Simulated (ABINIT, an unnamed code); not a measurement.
# W (Tungsten): phonons and their coupling to the electrons, part 3 of 7

How strong is the electron-phonon coupling in W (Tungsten)?

ABINIT 10.8.3; DFT PBE, scalar-relativistic, plane waves, PseudoDojo norm-conserving pseudopotentials.

So far. Step 3 (Relaxing the cell and atoms): The volume changes by +1.9 % in this run and stands +1.9 % from the first cell. Step 4 (Ground state): The cell stands at -0.23 GPa: the relaxation ran with a smoothed and higher cutoff, and the difference is a stress of the finite basis. The relaxed cell has a = 3.184 Å (conventional setting).

**6. Phonons on a q mesh**

Linear response treats each wavevector of the 4×4×4 mesh in the unit cell; the first-order potentials are kept for the electron-phonon matrix elements.

The input, dfpt_q.abi:

```
ndtset 7

# wavevectors
qpt1 0.25 0.0 0.0
qpt2 0.5 0.0 0.0
qpt3 0.25 0.25 0.0
qpt4 0.25 0.25 0.25
qpt5 -0.25 0.25 0.25
qpt6 0.5 0.5 0.25
qpt7 0.5 0.5 0.5

# displacements
getwfk_filepath "gso_WFK"
getwfq_filepath "gso_WFK"
kptopt 3
nqpt 1
rfphon 1
rfatpol 1 1
rfdir 1 1 1
tolvrs 1.0d-10
prtwf 0
prtpot 1

# basis, mesh and filling
ecut 31.0
ngkpt 12 12 12
nshiftk 1
shiftk 0.0 0.0 0.0
istwfk *1
occopt 7
tsmear 0.01
nband 13
nstep 100
diemac 1000000.0
prtebands 0
prtgsr 0

# cell and atoms
acell 5.211158293 5.211158293 5.211158293
rprim 
    -0.5773502692 0.5773502692 0.5773502692
    0.5773502692 -0.5773502692 0.5773502692
    0.5773502692 0.5773502692 -0.5773502692
ntypat 1
znucl 74
natom 1
typat 1
xred 
    0.0 0.0 0.0
pp_dirpath "./pseudo"
pseudos "W.upf"
```

Command:

```bash
> OMP_NUM_THREADS=1 mpirun -n 4 abinit dfpt_q.abi > dfpt_q.log
```

Numbers of over 12 decimals in the logs are rounded to 6 here.

dfpt_q.abo, the main output file:

```text
[banners, grids, parts of the stress and lines that vanish by symmetry left out]
- input  file    -> dfpt_q.abi
- output file    -> dfpt_q.abo
- root for input  files -> dfpt_qi
[...]
DATASET    1 : space group Im -3 m (#229); Bravais cI (body-center cubic)
[...]
nfft =       27000          nkpt =        1728
[...]
DATASET    2 : space group Im -3 m (#229); Bravais cI (body-center cubic)
[...]
nfft =       27000          nkpt =        1728
[...]
DATASET    3 : space group Im -3 m (#229); Bravais cI (body-center cubic)
[...]
nfft =       27000          nkpt =        1728
[...]
DATASET    4 : space group Im -3 m (#229); Bravais cI (body-center cubic)
[...]
nfft =       27000          nkpt =        1728
[...]
DATASET    5 : space group Im -3 m (#229); Bravais cI (body-center cubic)
[...]
nfft =       27000          nkpt =        1728
[...]
DATASET    6 : space group Im -3 m (#229); Bravais cI (body-center cubic)
[...]
nfft =       27000          nkpt =        1728
[...]
DATASET    7 : space group Im -3 m (#229); Bravais cI (body-center cubic)
[...]
nfft =       27000          nkpt =        1728
[...]
== DATASET  1 ==================================================================
[...]
cutoff_energies: {ecut:  31.0, pawecutdg:  -1.0, }
[...]
Perturbation : displacement of atom   1   along direction   1
[...]
-ETOT  1   16.859619477536     -1.746E+03 3.867E+00 2.924E+05
 ETOT  2   32.115865405583      1.526E+01 4.385E-01 6.165E+05
 ETOT  3   3.960418     -2.816E+01 1.168E-01 3.253E+03
 ETOT  4   3.801719     -1.587E-01 1.957E-03 1.312E+01
 ETOT  5   3.801108     -6.110E-04 1.442E-04 2.964E-02
[...]
At SCF step   11       vres2   =  1.11E-11 < tolvrs=  1.00E-10 =>converged.
[...]
Perturbation : displacement of atom   1   along direction   2
[...]
-ETOT  1   2.220853     -1.383E+03 3.582E+00 2.576E+02
[...]
At SCF step    9       vres2   =  2.15E-11 < tolvrs=  1.00E-10 =>converged.
[...]
Phonon wavevector (reduced coordinates) :  0.25000  0.00000  0.00000
 Phonon energies in Hartree :
[...]
Phonon frequencies in cm-1    :
-  9.805715E+01  9.863655E+01  1.592794E+02
[...]
== DATASET  2 ==================================================================
[...]
cutoff_energies: {ecut:  31.0, pawecutdg:  -1.0, }
[...]
Perturbation : displacement of atom   1   along direction   1
[...]
-ETOT  1   10.097944528554     -1.737E+03 3.597E+00 2.119E+04
[...]
At SCF step    9       vres2   =  4.94E-11 < tolvrs=  1.00E-10 =>converged.
[...]
Perturbation : displacement of atom   1   along direction   2
[...]
-ETOT  1   4.090643     -1.397E+03 3.589E+00 2.673E+02
[...]
At SCF step    8       vres2   =  2.04E-11 < tolvrs=  1.00E-10 =>converged.
[...]
Phonon wavevector (reduced coordinates) :  0.50000  0.00000  0.00000
 Phonon energies in Hartree :
[...]
Phonon frequencies in cm-1    :
-  1.247762E+02  1.470349E+02  2.165136E+02
[...]
== DATASET  3 ==================================================================
[...]
cutoff_energies: {ecut:  31.0, pawecutdg:  -1.0, }
[...]
Perturbation : displacement of atom   1   along direction   1
[...]
-ETOT  1   7.510392     -1.554E+03 4.296E+00 1.269E+04
[...]
Perturbation : displacement of atom   1   along direction   3
[...]
-ETOT  1   4.614201     -1.397E+03 5.008E+00 6.139E+02
[...]
Phonon wavevector (reduced coordinates) :  0.25000  0.25000  0.00000
 Phonon energies in Hartree :
[...]
Phonon frequencies in cm-1    :
-  1.467655E+02  1.641765E+02  1.923809E+02
[...]
== DATASET  4 ==================================================================
[...]
cutoff_energies: {ecut:  31.0, pawecutdg:  -1.0, }
[...]
Perturbation : displacement of atom   1   along direction   1
[...]
-ETOT  1   6.977104     -1.567E+03 6.099E+00 4.846E+03
[...]
Phonon wavevector (reduced coordinates) :  0.25000  0.25000  0.25000
 Phonon energies in Hartree :
[...]
Phonon frequencies in cm-1    :
-  1.740106E+02  1.740106E+02  1.740106E+02
[...]
== DATASET  5 ==================================================================
[...]
cutoff_energies: {ecut:  31.0, pawecutdg:  -1.0, }
[...]
Perturbation : displacement of atom   1   along direction   1
[...]
-ETOT  1   8.939860     -1.565E+03 3.808E+00 4.482E+04
[...]
Phonon wavevector (reduced coordinates) : -0.25000  0.25000  0.25000
 Phonon energies in Hartree :
[...]
Phonon frequencies in cm-1    :
-  1.274363E+02  1.274363E+02  1.962448E+02
[...]
== DATASET  6 ==================================================================
[...]
cutoff_energies: {ecut:  31.0, pawecutdg:  -1.0, }
[...]
Perturbation : displacement of atom   1   along direction   1
[...]
-ETOT  1   8.250035     -1.642E+03 4.663E+00 9.217E+03
[...]
Perturbation : displacement of atom   1   along direction   3
[...]
-ETOT  1   7.626170     -1.490E+03 4.757E+00 7.574E+03
[...]
At SCF step   11       vres2   =  1.91E-12 < tolvrs=  1.00E-10 =>converged.
[...]
Phonon wavevector (reduced coordinates) :  0.50000  0.50000  0.25000
 Phonon energies in Hartree :
[...]
Phonon frequencies in cm-1    :
-  1.501748E+02  1.831281E+02  1.986562E+02
[...]
== DATASET  7 ==================================================================
[...]
cutoff_energies: {ecut:  31.0, pawecutdg:  -1.0, }
[...]
Perturbation : displacement of atom   1   along direction   1
[...]
-ETOT  1   6.844802     -1.567E+03 4.608E+00 2.861E+03
[...]
ETOT  8   5.862743     -1.289E-09 4.239E-10 2.344E-10
 ETOT  9   5.862743      1.364E-12 1.074E-11 7.640E-13
 At SCF step    9       vres2   =  7.64E-13 < tolvrs=  1.00E-10 =>converged.
[...]
Phonon wavevector (reduced coordinates) :  0.50000  0.50000  0.50000
 Phonon energies in Hartree :
[...]
Phonon frequencies in cm-1    :
-  1.761524E+02  1.761524E+02  1.761524E+02
[...]
fcart7     0.0000000000E+00  0.0000000000E+00  0.0000000000E+00
       
================================================================================
```

Numbers from this step:

```yaml
lowest_mode_on_the_q_mesh_acoustic_ones_at_the_zone_centre_apart: 98.06 cm⁻¹
```

Frequencies (cm⁻¹) before the sum rule at the irreducible wavevectors but Γ, which is solved apart; negative means imaginary. Frequencies by wavevector:

```
  q (fractions)  star  mode 1  mode 2  mode 3
       0.25 0 0    12   98.06   98.64   159.3
        0.5 0 0     6   124.8     147   216.5
    0.25 0.25 0    24   146.8   164.2   192.4
 0.25 0.25 0.25     2     174     174     174
-0.25 0.25 0.25     6   127.4   127.4   196.2
   0.5 0.5 0.25    12   150.2   183.1   198.7
    0.5 0.5 0.5     1   176.2   176.2   176.2
```

**7. Dispersion**

anaddb transforms the dynamical matrices to force constants and back along the path; points of the mesh come back as solved, but for the sum rule and, in polar crystals, the LO-TO term at Γ; the rest is interpolation.

The input, anaddb.abi:

```
ddb_filepath "all_DDB"
output_file "anaddb.abo"
outdata_prefix "anaddb"
ifcflag 1
ngqpt 4 4 4
nqshft 1
q1shft 0.0 0.0 0.0
asr 1
chneut 0
dipdip 0
dipquad 0
quadquad 0
enunit 0
eivec 0
nph1l 62
qph1l 
    0.0 0.0 0.0 1.0
    0.05 -0.05 0.05 1.0
    0.1 -0.1 0.1 1.0
    0.15 -0.15 0.15 1.0
    0.2 -0.2 0.2 1.0
    0.25 -0.25 0.25 1.0
    0.3 -0.3 0.3 1.0
    0.35 -0.35 0.35 1.0
    0.4 -0.4 0.4 1.0
    0.45 -0.45 0.45 1.0
    0.5 -0.5 0.5 1.0
    0.45 -0.45 0.5 1.0
    0.4 -0.4 0.5 1.0
    0.35 -0.35 0.5 1.0
    0.3 -0.3 0.5 1.0
    0.25 -0.25 0.5 1.0
    0.2 -0.2 0.5 1.0
    0.15 -0.15 0.5 1.0
    0.1 -0.1 0.5 1.0
    0.05 -0.05 0.5 1.0
    0.0 0.0 0.5 1.0
    0.0 0.0 0.45 1.0
    0.0 0.0 0.4 1.0
    0.0 0.0 0.35 1.0
    0.0 0.0 0.3 1.0
    0.0 0.0 0.25 1.0
    0.0 0.0 0.2 1.0
    0.0 0.0 0.15 1.0
    0.0 0.0 0.1 1.0
    0.0 0.0 0.05 1.0
    0.0 0.0 0.0 1.0
    0.025 0.025 0.025 1.0
    0.05 0.05 0.05 1.0
    0.075 0.075 0.075 1.0
    0.1 0.1 0.1 1.0
    0.125 0.125 0.125 1.0
    0.15 0.15 0.15 1.0
    0.175 0.175 0.175 1.0
    0.2 0.2 0.2 1.0
    0.225 0.225 0.225 1.0
    0.25 0.25 0.25 1.0
    0.275 0.175 0.275 1.0
    0.3 0.1 0.3 1.0
    0.325 0.025 0.325 1.0
    0.35 -0.05 0.35 1.0
    0.375 -0.125 0.375 1.0
    0.4 -0.2 0.4 1.0
    0.425 -0.275 0.425 1.0
    0.45 -0.35 0.45 1.0
    0.475 -0.425 0.475 1.0
    0.5 -0.5 0.5 1.0
    0.25 0.25 0.25 1.0
    0.225 0.225 0.275 1.0
    0.2 0.2 0.3 1.0
    0.175 0.175 0.325 1.0
    0.15 0.15 0.35 1.0
    0.125 0.125 0.375 1.0
    0.1 0.1 0.4 1.0
    0.075 0.075 0.425 1.0
    0.05 0.05 0.45 1.0
    0.025 0.025 0.475 1.0
    0.0 0.0 0.5 1.0
```

The input, mrgddb.in:

```
all_DDB
merged
8
dfpt_gammao_DDB
dfpt_qo_DS1_DDB
dfpt_qo_DS2_DDB
dfpt_qo_DS3_DDB
dfpt_qo_DS4_DDB
dfpt_qo_DS5_DDB
dfpt_qo_DS6_DDB
dfpt_qo_DS7_DDB
```

Command:

```bash
> mrgddb < mrgddb.in > mrgddb.log
> OMP_NUM_THREADS=1 anaddb anaddb.abi > anaddb.log
```

anaddb.abo, the main output file:

```text
[banners, grids, parts of the stress and lines that vanish by symmetry left out]
-outvars_anaddb: echo values of input variables ----------------------

 Flags :
[...]
Phonon wavevector (reduced coordinates) :  0.00000  0.00000  0.00000
 Phonon energies in Hartree :
[...]
Phonon frequencies in cm-1    :
-  0.000000E+00  0.000000E+00  0.000000E+00
[...]
Phonon wavevector (reduced coordinates) :  0.05000 -0.05000  0.05000
 Phonon energies in Hartree :
[...]
Phonon frequencies in cm-1    :
-  3.176758E+01  3.176758E+01  4.958657E+01
[...]
Phonon wavevector (reduced coordinates) :  0.10000 -0.10000  0.10000
 Phonon energies in Hartree :
[...]
Phonon frequencies in cm-1    :
-  6.159629E+01  6.159629E+01  9.599000E+01
[...]
Phonon wavevector (reduced coordinates) :  0.15000 -0.15000  0.15000
 Phonon energies in Hartree :
[...]
Phonon frequencies in cm-1    :
-  8.787564E+01  8.787564E+01  1.369647E+02
  Phonon wavevector (reduced coordinates) :  0.20000 -0.20000  0.20000
 Phonon energies in Hartree :
[...]
Phonon frequencies in cm-1    :
-  1.097469E+02  1.097469E+02  1.710063E+02
  Phonon wavevector (reduced coordinates) :  0.25000 -0.25000  0.25000
 Phonon energies in Hartree :
[...]
Phonon frequencies in cm-1    :
-  1.274412E+02  1.274412E+02  1.962479E+02
  Phonon wavevector (reduced coordinates) :  0.30000 -0.30000  0.30000
 Phonon energies in Hartree :
[...]
Phonon frequencies in cm-1    :
-  1.420993E+02  1.420993E+02  2.100334E+02
  Phonon wavevector (reduced coordinates) :  0.35000 -0.35000  0.35000
 Phonon energies in Hartree :
[...]
Phonon frequencies in cm-1    :
-  1.548481E+02  1.548481E+02  2.104010E+02
  Phonon wavevector (reduced coordinates) :  0.40000 -0.40000  0.40000
 Phonon energies in Hartree :
[...]
Phonon frequencies in cm-1    :
-  1.657027E+02  1.657027E+02  1.989985E+02
  Phonon wavevector (reduced coordinates) :  0.45000 -0.45000  0.45000
 Phonon energies in Hartree :
[...]
Phonon frequencies in cm-1    :
-  1.733582E+02  1.733582E+02  1.835406E+02
  Phonon wavevector (reduced coordinates) :  0.50000 -0.50000  0.50000
 Phonon energies in Hartree :
[...]
Phonon frequencies in cm-1    :
-  1.761560E+02  1.761560E+02  1.761560E+02
  Phonon wavevector (reduced coordinates) :  0.45000 -0.45000  0.50000
 Phonon energies in Hartree :
[...]
Phonon frequencies in cm-1    :
-  1.747441E+02  1.773895E+02  1.774508E+02
  Phonon wavevector (reduced coordinates) :  0.40000 -0.40000  0.50000
 Phonon energies in Hartree :
[...]
Phonon frequencies in cm-1    :
-  1.707506E+02  1.806165E+02  1.808844E+02
  Phonon wavevector (reduced coordinates) :  0.35000 -0.35000  0.50000
 Phonon energies in Hartree :
[...]
Phonon frequencies in cm-1    :
-  1.648083E+02  1.838730E+02  1.860898E+02
[...]
Phonon wavevector (reduced coordinates) :  0.17500  0.17500  0.32500
 Phonon energies in Hartree :
[...]
Phonon frequencies in cm-1    :
-  1.646922E+02  1.690944E+02  1.867751E+02
  Phonon wavevector (reduced coordinates) :  0.15000  0.15000  0.35000
 Phonon energies in Hartree :
[...]
Phonon frequencies in cm-1    :
-  1.614796E+02  1.644866E+02  1.922676E+02
  Phonon wavevector (reduced coordinates) :  0.12500  0.12500  0.37500
 Phonon energies in Hartree :
[...]
Phonon frequencies in cm-1    :
-  1.580474E+02  1.581390E+02  1.980742E+02
  Phonon wavevector (reduced coordinates) :  0.10000  0.10000  0.40000
 Phonon energies in Hartree :
[...]
Phonon frequencies in cm-1    :
-  1.500334E+02  1.548137E+02  2.037847E+02
  Phonon wavevector (reduced coordinates) :  0.07500  0.07500  0.42500
 Phonon energies in Hartree :
[...]
Phonon frequencies in cm-1    :
-  1.412312E+02  1.517510E+02  2.089161E+02
  Phonon wavevector (reduced coordinates) :  0.05000  0.05000  0.45000
 Phonon energies in Hartree :
[...]
Phonon frequencies in cm-1    :
-  1.329831E+02  1.492532E+02  2.129914E+02
  Phonon wavevector (reduced coordinates) :  0.02500  0.02500  0.47500
 Phonon energies in Hartree :
[...]
Phonon frequencies in cm-1    :
-  1.269899E+02  1.476120E+02  2.156124E+02
  Phonon wavevector (reduced coordinates) :  0.00000  0.00000  0.50000
 Phonon energies in Hartree :
[...]
Phonon frequencies in cm-1    :
-  1.247812E+02  1.470392E+02  2.165165E+02
-
```

This step gave:

| Quantity | Value |
| --- | --- |
| lowest frequency on the path | 0 cm⁻¹ |

Anaddb. The phonon branches at the labelled points (cm⁻¹):

```
    point  branch 1  branch 2  branch 3
        Γ         0         0         0
  halfway       127       127       196
        H       176       176       176
  halfway       150       183       199
        N       125       147       216
  halfway        98        99       159
        Γ         0         0         0
  halfway       128       128       166
        P       174       174       174
  halfway       168       186       186
        H       176       176       176
jump to P       174       174       174
  halfway       158       158       198
        N       125       147       216
```

The phonon branches as a text plot (rows in cm⁻¹):

```
    212 |       **         *****                               **
    203 |         *      **                                   *
    194 |     **        *       *                            *
    185 |          *  ****                   **   ******    *
    176 |          ***    *                 *  ***    ******
    167 |    *    *   **                   *  ** *   *     ***
    158 |        *      *  *     *           *    ***        **
    149 |                *  ***           * *                 ***
    140 |   *   *         *    *
    131 |     **           *    * *        *                   **
    122 |                   *****        *
    113 |    *
    104 |                          *      *
     95 |  *                     *
     86 |   *                     *     *
     77 |                         *      *
     68 |                          **
     59 |  *                       *
     50 | *                             *
     41 |                           ** *
     32 | *
     23 |                            * *
     14 |
      5 |*                            *
         Γ           H       N        Γ         P        H|P    N
```

All branches are real along the path.

(Continued in part 4 of 7.)

[Host names and launcher messages were left out of these logs when they were recorded.]

[Logs are printed without paths, hosts, clocks, repeated set-up lines and the standing remarks that a program may print on its own settings, such as how far it seeks lower states.]

[Hosts, paths, dates, database ids (printed as entryN), source tags and the programs' standing remarks are cut or masked in the printed files.]
